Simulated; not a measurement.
# Collinear magnetic orders of hypothetical EuZn2Bi2, part 2 of 2

Aim: find out whether hypothetical EuZn2Bi2 carries moments, and which collinear order costs least.

Plane-wave spin-polarised DFT; first run at PBE with U = 6 eV on Eu f; each input names its own settings.

So far: Starting point; Coarse relaxation; Relaxation.

### 4. Run 1 (ferro +)

Level of this step: PBE with U = 6 eV on Eu f; plane-wave spin-polarised DFT, collinear, default PAW files, self-consistent single point.

The first start has every moment pointing the same way.

The input, input.yaml:

```yaml
crystal:
  lattice:
    - [4.7001146, 3.1e-07, 0.0]
    - [-2.35005756, 4.07041849, 0.0]
    - [0.0, 0.0, 7.74792788]
  atoms:
    - { symbol: Eu, position: [0.0, 0.0, 0.0], spin: 7.0 }
    - { symbol: Zn, position: [0.66666667, 0.33333333, 0.36358807] }
    - { symbol: Zn, position: [0.33333333, 0.66666667, 0.63641193] }
    - { symbol: Bi, position: [0.66666667, 0.33333333, 0.73677952] }
    - { symbol: Bi, position: [0.33333333, 0.66666667, 0.26322048] }
magnetization:
  spin_polarized: true
kpoints:
  mp_grid: { grid: [12, 12, 6] }
hamiltonian:
  xc: pbe
  hubbard: { sites: [{ species: Eu, l: f, u_eff: 6.0 }] }
scf:
  occupations: { method: fermi_dirac, width: 0.1 }
  lower_state_search: "off"
checkpoint:
  write: ground.run
  compress: false
  write_wavefunctions: false
  write_every: 100000
output:
  write_density: true
  write_potential: true
  elf: true
  volumetric_format: npy
```

Run with:

```console
> dft run input.yaml --threads 2 --pin off --max-ram 5120MiB --backend cpu --events-out ev --progress --plain --runs-dir out
```

Numbers of over 12 decimals in the logs are rounded to 6 here.

The log of the run:

```text
[...]
Crystal: 5 atoms, lattice volume = 148.229 Å³
Basis set: ecut = 420 eV, 2875 PW (Γ)
Bands: 47, of which v1, the nominal top of the filled ones, is band 36 counted from 1 (35 counted from 0)
Symmetry: 12 space group operations
[...]
k-points: 100 of 864
[...]
Starting moments: Σ|m| = 7 μB on 1 of 5 sites
[...]
SCF iter   1: F=—  HF=-40197.858701 eV  |F-HF|=—  |Δ(HF+E_count)|=         —  Δρ=1.70e-1 (↑1.70e-1 ↓1.28e-1)  dr2=6.14e0  dr2_m=2.97e1  M=7.103 μB ∫|m|=7.721 μB  β_m=1.00  ethr=3.10e-3  ⟨swp⟩=6.8  Hψ=40187  notcnv=0
[...]
SCF iter  19: F=-40199.042220 eV  HF=-40199.042220 eV  |F-HF|=1.94e-9  |Δ(HF+E_count)|=   4.46e-9  Δρ=8.22e-7 (↑6.76e-7 ↓8.22e-7)  dr2=8.33e-9  dr2_m=2.73e-10  M=6.998 μB ∫|m|=7.225 μB  ethr=8.43e-11  ⟨swp⟩=1.5  Hψ=27114  notcnv=0
SCF 1 converged in 19 iterations: F = -40199.042220 eV  dr2 = 8.33e-9
[...]
SCF converged after 19 iterations
an eigenvalue changed by more than its tolerance at an iteration that met the thresholds in force, so the SCF went on 1 time: the last check found none over its tolerance
Magnetization: 6.9975 μB (38.9988 up, 32.0012 down)
Absolute magnetization: 7.2269 μB (∫|ρ↑−ρ↓|, with the PAW one-centre terms)
[...]
Per-site moments (μB) at R_I (Å): [(6.961782, 1.400248), (-0.010455, 1.164421), (-0.010455, 1.164421), (-0.021087, 1.164421), (-0.021087, 1.164421)]
Free energy (F): -40199.042220 eV
[...]
Internal energy: -40199.023287 eV  (E = F + TS)
E sigma→0 (E₀):  -40199.032753 eV
Entropy (-TS):   -0.018934 eV (-3.787 meV/atom)
Fermi energy:    9.221025 eV
[...]
--- Band table (eV; the first three rows and the last of 200) ---
  k-point 0 ↑: bands = [... 32 lower, 6.7060, 6.7536, 7.9105, 7.9105, 8.3124, 8.9147, 9.5366, 9.5366, ... 7 higher]
  k-point 1 ↑: bands = [... 32 lower, 6.7062, 6.7537, 7.9825, 7.9825, 8.2189, 8.4447, 9.3479, 9.3479, ... 7 higher]
  k-point 2 ↑: bands = [... 32 lower, 6.7068, 6.7536, 7.5019, 8.1837, 8.1837, 8.3498, 8.9655, 8.9655, ... 7 higher]
  k-point 99 ↓: bands = [... 32 lower, 10.7757, 10.7757, 12.6747, 12.9685, 12.9685, 13.6041, 13.7738, 13.7738, ... 7 higher]
Occupation matrices written to <dir>
```

Elapsed: 1.9 min, on 2 threads of Arm Neoverse V1, shared host; peak memory 1.3 GiB.

Site moment by atom:

```
atom  site moment (μB)
 Eu1              6.96
 Zn2             -0.01
 Zn3             -0.01
 Bi4             -0.02
 Bi5             -0.02
```

The run ends ferromagnetic, with moments up to 6.96 μB.

Spin density in the ac plane at fractional y = 0.333, with atoms of Zn and Bi within 0.2 Å of it.

Values in units of 1e-2 e/Å³, 23 rows by 14 columns, each cell a mean:
```
 1.0  1.3  1.6  1.4  1.0  0.7  0.4  0.2  0.0  0.0  0.0  0.1  0.3  0.6
 0.8  1.0  1.1  1.0  0.8  0.5  0.3  0.0 -0.2 -0.3 -0.2  0.0  0.2  0.5
 0.5  0.7  0.7  0.7  0.5  0.3  0.1 -0.2 -0.5 -0.6 -0.6 -0.3  0.0  0.3
 0.3  0.4  0.4  0.4  0.3  0.1 -0.1 -0.4 -0.5 -0.5 -0.5 -0.5 -0.2  0.1
 0.1  0.2  0.2  0.2  0.1  0.0 -0.2 -0.3 -0.1  0.1  0.0 -0.3 -0.3 -0.1
 0.0  0.1  0.1  0.1  0.0 -0.1 -0.3 -0.2  0.0  0.1  0.0 -0.1 -0.3 -0.2
-0.1  0.0  0.0  0.0 -0.1 -0.2 -0.3 -0.1 -0.1 -0.3 -0.2  0.0 -0.2 -0.2
-0.1 -0.1  0.0 -0.1 -0.1 -0.2 -0.3 -0.1  0.0  0.0  0.0 -0.1 -0.3 -0.2
-0.1 -0.1 -0.1 -0.1 -0.1 -0.2 -0.2 -0.2 -0.2 -0.1 -0.2 -0.2 -0.2 -0.2
-0.1 -0.1  0.0  0.0 -0.1 -0.1 -0.2 -0.2 -0.2 -0.2 -0.2 -0.2 -0.2 -0.1
-0.1  0.0  0.0  0.0 -0.1 -0.1 -0.1 -0.1 -0.2 -0.2 -0.2 -0.1 -0.1 -0.1
-0.1  0.0  0.0  0.0 -0.1 -0.1 -0.1 -0.1 -0.1 -0.1 -0.1 -0.1 -0.1 -0.1
-0.1 -0.1 -0.1 -0.1 -0.1 -0.1 -0.1 -0.1  0.0  0.0  0.0  0.0 -0.1 -0.1
-0.1 -0.1 -0.1 -0.1 -0.1 -0.1 -0.1 -0.1  0.0 -0.1 -0.1 -0.1 -0.1 -0.1
-0.2 -0.1 -0.1 -0.1 -0.1 -0.2 -0.2 -0.1  0.0  0.0  0.0 -0.1 -0.2 -0.2
-0.1 -0.1 -0.1 -0.1 -0.1 -0.2 -0.2 -0.2 -0.1 -0.1 -0.1 -0.1 -0.2 -0.2
-0.1  0.0  0.0  0.0 -0.1 -0.1 -0.2 -0.2 -0.2 -0.2 -0.2 -0.2 -0.2 -0.1
 0.0  0.1  0.1  0.1  0.0  0.0 -0.1 -0.1 -0.1 -0.2 -0.1 -0.1 -0.1  0.0
 0.2  0.3  0.3  0.3  0.2  0.1  0.1  0.0  0.0  0.0  0.0  0.0  0.0  0.1
 0.4  0.6  0.6  0.6  0.4  0.3  0.2  0.1  0.1  0.1  0.1  0.1  0.2  0.3
 0.7  0.9  1.1  1.0  0.7  0.5  0.3  0.2  0.1  0.1  0.1  0.2  0.3  0.4
 0.9  1.3  1.5  1.4  1.0  0.6  0.4  0.3  0.2  0.1  0.2  0.2  0.4  0.6
 1.0  1.5  1.8  1.6  1.1  0.7  0.4  0.3  0.1  0.1  0.1  0.2  0.4  0.6
```
Columns run along a (4.7 Å), rows up along c (7.7 Å). Atoms in or near the plane, at fractional coordinates: Zn at (0.67, 0.36), Bi at (0.67, 0.74).

Valence density in the ac plane at fractional y = 0.333, with atoms of Zn and Bi within 0.2 Å of it. It is the smooth field of the valence electrons, not physical close to the nuclei.

Values in e/Å³, 23 rows by 14 columns, each cell a mean:
```
 0  0  0  0  0  0  0  0  0  0  0  0  0  0
 0  0  0  0  0  0  0  0  0  0  0  0  0  0
 0  0  0  0  0  0  0  0  0  1  0  0  0  0
 0  0  0  0  0  0  0  1  2  2  2  1  0  0
 0  0  0  0  0  0  0  2  4  5  5  2  1  0
 0  0  0  0  0  0  1  3  6  8  6  3  1  0
 0  0  0  0  0  0  1  2  5  7  6  3  1  0
 0  0  0  0  0  0  0  1  3  4  3  1  0  0
 0  0  0  0  0  0  0  0  1  1  1  1  0  0
 0  0  0  0  0  0  0  0  0  0  0  0  0  0
 0  0  0  0  0  0  0  0  0  0  0  0  0  0
 0  0  0  0  0  0  0  0  0  0  0  0  0  0
 0  0  0  0  0  0  0  0  1  2  1  1  0  0
 0  0  0  0  0  0  0  1  7 19 10  1  0  0
 0  0  0  0  0  0  0  1 11 33 17  2  0  0
 0  0  0  0  0  0  0  1  4 11  6  1  0  0
 0  0  0  0  0  0  0  0  1  1  1  0  0  0
 0  0  0  0  0  0  0  0  0  0  0  0  0  0
 0  0  0  0  0  0  0  0  0  0  0  0  0  0
 0  0  0  0  0  0  0  0  0  0  0  0  0  0
 0  0  0  0  0  0  0  0  0  0  0  0  0  0
 0  0  0  0  0  0  0  0  0  0  0  0  0  0
 0  0  0  0  0  0  0  0  0  0  0  0  0  0
```
Columns run along a (4.7 Å), rows up along c (7.7 Å). Atoms in or near the plane, at fractional coordinates: Zn at (0.67, 0.36), Bi at (0.67, 0.74).

ELF in the ac plane at fractional y = 0.333, with atoms of Zn and Bi within 0.2 Å of it. It is the smooth field of the valence electrons, not physical close to the nuclei.

Values, 23 rows by 14 columns, each cell a mean:
```
0.06 0.07 0.09 0.08 0.06 0.07 0.18 0.37 0.48 0.51 0.49 0.40 0.23 0.09
0.07 0.05 0.05 0.05 0.06 0.16 0.36 0.53 0.57 0.57 0.57 0.54 0.42 0.20
0.15 0.06 0.04 0.05 0.13 0.32 0.50 0.53 0.50 0.48 0.49 0.52 0.52 0.38
0.31 0.15 0.09 0.12 0.27 0.46 0.50 0.46 0.42 0.39 0.41 0.45 0.49 0.50
0.42 0.26 0.18 0.23 0.38 0.49 0.46 0.41 0.24 0.14 0.19 0.38 0.45 0.49
0.44 0.31 0.24 0.28 0.41 0.48 0.44 0.35 0.12 0.17 0.10 0.30 0.43 0.47
0.42 0.30 0.26 0.28 0.39 0.47 0.43 0.36 0.15 0.11 0.11 0.32 0.42 0.46
0.36 0.27 0.23 0.25 0.34 0.44 0.43 0.41 0.33 0.26 0.30 0.40 0.43 0.45
0.29 0.23 0.21 0.22 0.28 0.38 0.44 0.43 0.42 0.41 0.42 0.42 0.44 0.41
0.21 0.18 0.18 0.18 0.20 0.28 0.39 0.45 0.46 0.46 0.46 0.46 0.41 0.31
0.15 0.13 0.14 0.14 0.14 0.19 0.27 0.34 0.36 0.36 0.36 0.35 0.29 0.21
0.14 0.13 0.14 0.13 0.14 0.16 0.21 0.21 0.20 0.20 0.20 0.21 0.21 0.18
0.19 0.19 0.20 0.19 0.19 0.20 0.19 0.18 0.14 0.10 0.13 0.18 0.19 0.20
0.29 0.31 0.31 0.31 0.29 0.26 0.20 0.16 0.04 0.00 0.02 0.13 0.19 0.24
0.38 0.40 0.40 0.40 0.38 0.31 0.21 0.14 0.02 0.00 0.00 0.11 0.20 0.28
0.44 0.45 0.44 0.45 0.44 0.38 0.24 0.17 0.06 0.02 0.04 0.15 0.22 0.34
0.47 0.48 0.47 0.47 0.47 0.43 0.30 0.21 0.18 0.15 0.17 0.20 0.27 0.40
0.48 0.49 0.49 0.49 0.48 0.43 0.35 0.25 0.21 0.21 0.21 0.24 0.32 0.41
0.43 0.45 0.46 0.46 0.43 0.38 0.31 0.25 0.22 0.21 0.22 0.24 0.29 0.36
0.27 0.28 0.29 0.28 0.27 0.25 0.21 0.17 0.15 0.14 0.14 0.16 0.20 0.24
0.11 0.12 0.13 0.12 0.11 0.11 0.10 0.09 0.08 0.08 0.08 0.09 0.10 0.11
0.06 0.09 0.10 0.09 0.07 0.06 0.07 0.08 0.10 0.11 0.10 0.09 0.07 0.06
0.06 0.09 0.11 0.10 0.06 0.05 0.08 0.15 0.22 0.25 0.24 0.17 0.09 0.05
```
Columns run along a (4.7 Å), rows up along c (7.7 Å). Atoms in or near the plane, at fractional coordinates: Zn at (0.67, 0.36), Bi at (0.67, 0.74).

### 5. Run 2 (antiferro q=(0,1/2,0) +−)

Wavevectors q are in fractions of the reciprocal vectors of the first cell as typed.

Opposed moments come next; the k mesh has the same density, so that energies compare.

This order needs a doubled cell of 10 atoms.

input.yaml, the sections that differ from step 4:

```yaml
crystal:
  lattice:
    - [4.7001146, 3.1e-07, 0.0]
    - [-4.70011512, 8.14083698, 0.0]
    - [0.0, 0.0, 7.74792788]
  atoms:
    - { symbol: Eu, position: [0.0, 0.0, 0.0], spin: 7.0 }
    - { symbol: Eu, position: [0.0, 0.5, 0.0], spin: -7.0 }
    - { symbol: Zn, position: [0.66666667, 0.166666665, 0.36358807] }
    - { symbol: Zn, position: [0.66666667, 0.666666665, 0.36358807] }
    - { symbol: Zn, position: [0.33333333, 0.333333335, 0.63641193] }
    - { symbol: Zn, position: [0.33333333, 0.833333335, 0.63641193] }
    - { symbol: Bi, position: [0.66666667, 0.166666665, 0.73677952] }
    - { symbol: Bi, position: [0.66666667, 0.666666665, 0.73677952] }
    - { symbol: Bi, position: [0.33333333, 0.333333335, 0.26322048] }
    - { symbol: Bi, position: [0.33333333, 0.833333335, 0.26322048] }
kpoints:
  mp_grid: { grid: [12, 6, 6] }
# magnetization, hamiltonian, scf, checkpoint: as in step 4
# output: removed
```

The log of the run:

```text
[...]
Crystal: 10 atoms, lattice volume = 296.458 Å³
Basis set: ecut = 420 eV, 5777 PW (Γ)
Bands: 94, of which v1, the nominal top of the filled ones, is band 71 counted from 1 (70 counted from 0)
Symmetry: 4 space group operations
[...]
k-points: 134 of 432
[...]
Starting moments: Σ|m| = 14 μB on 2 of 10 sites
Starting magnetic order: antiferromagnet; a translation exchanges its spin sublattices: spin-degenerate at every k-point
[...]
SCF iter   1: F=—  HF=-80395.838309 eV  |F-HF|=—  |Δ(HF+E_count)|=         —  Δρ=1.50e-1 (↑1.50e-1 ↓1.50e-1)  dr2=1.25e1  dr2_m=5.95e1  M=0.000 μB ∫|m|=15.290 μB  β_m=1.00  ethr=3.10e-3  ⟨swp⟩=6.5  Hψ=55353  notcnv=0  defer=16
[...]
SCF iter  19: F=-80398.087707 eV  HF=-80398.087707 eV  |F-HF|=4.45e-9  |Δ(HF+E_count)|=   9.95e-9  Δρ=7.83e-7 (↑7.83e-7 ↓7.83e-7)  dr2=1.72e-8  dr2_m=6.75e-10  M=0.000 μB ∫|m|=14.412 μB  ethr=7.04e-11  ⟨swp⟩=3.0  Hψ=28888  notcnv=0
SCF 1 converged in 19 iterations: F = -80398.087707 eV  dr2 = 1.72e-8
[...]
SCF converged after 19 iterations
Magnetization: 0.0000 μB (71.0000 up, 71.0000 down)
Absolute magnetization: 14.4144 μB (∫|ρ↑−ρ↓|, with the PAW one-centre terms)
[...]
Per-site moments (μB) at R_I (Å): [(6.971125, 1.400248), (-6.971125, 1.400248), (0.00293059, 1.164421), (-0.00293059, 1.164421), (-0.00293059, 1.164421), (0.00293059, 1.164421), (-0.00118987, 1.164421), (0.00118987, 1.164421), (0.00118987, 1.164421), (-0.00118987, 1.164421)]
Free energy (F): -80398.087707 eV
[...]
Internal energy: -80398.050149 eV  (E = F + TS)
E sigma→0 (E₀):  -80398.068928 eV
Entropy (-TS):   -0.037558 eV (-3.756 meV/atom)
Fermi energy:    9.225725 eV
[...]
Occupation matrices written to <dir>
```

Run time: 3.8 min. Hardware: 2 threads; peak memory 4.4 GiB.

Site moment by atom:

```
atom  site moment (μB)
 Eu1              6.97
 Eu2             -6.97
 Zn3              0.00
 Zn4              0.00
 Zn5              0.00
 Zn6              0.00
 Bi7              0.00
 Bi8              0.00
 Bi9              0.00
Bi10              0.00
```

The run ends antiferromagnetic, with moments up to 6.97 μB, 0.327 meV an atom below the first run in free energy.

### 6. The states side by side

Lowest of the starts tried; no proof of the ground state. Ranking, by row:

```
             typed order        final state  order kept  energy over the lowest (meV an atom)  energy (meV a magnetic atom)  largest moment (μB)  net moment (μB a cell)  atoms
antiferro q=(0,1/2,0) +-  antiferromagnetic         yes                                     0                             0                6.971                       0     10
                 ferro +      ferromagnetic         yes                                 0.327                         1.633                6.962                   6.998      5
```

### 7. Results

* lowest state found: antiferromagnetic (typed antiferro q=(0,1/2,0) +−)
* largest site moment in that state: 6.97 μB
* net moment a cell in that state: 0 μB
* next state: ferromagnetic, 1.63 meV a magnetic atom higher

In words: Of the runs that finished, the antiferromagnetic state from the start «antiferro q=(0,1/2,0) +−» lies lowest, with moments up to 6.97 μB, 1.6 meV a magnetic atom below the next, a ferromagnetic state. The two lowest states lie so close that the mesh, the functional or spin–orbit coupling could swap them. The moments on Eu change by no more than 1 % between the orders, so they keep their size. Over both relaxations the volume changed by +18.8 %. The shortest Eu–Eu distance went from 4.44 to 4.70 Å.

Caveats: Only free energies at a smearing of 0.1 eV are compared; with states at the Fermi level the differences shift at zero width. Only the starts of this study were tried, which is no proof of the ground state: further patterns and wavevectors are not in the ranking. The program's own search for lower states was off in the run that this rests on. The 4f shell is half filled, so it carries no orbital moment to first order.

[Logs and program files are shortened in this print: banners, set-up blocks, solver, clock and traceback lines can be left out without a mark of their own.]

[Logs are printed without paths, hosts, clocks, repeated set-up lines and the standing remarks that a program may print on its own settings, such as how far it seeks lower states.]

[Hosts, paths, dates, database ids (printed as entryN), source tags and the programs' standing remarks are cut or masked in the printed files.]

[Where a cell is said to come from a database of computed structures, the database is the Materials Project.]
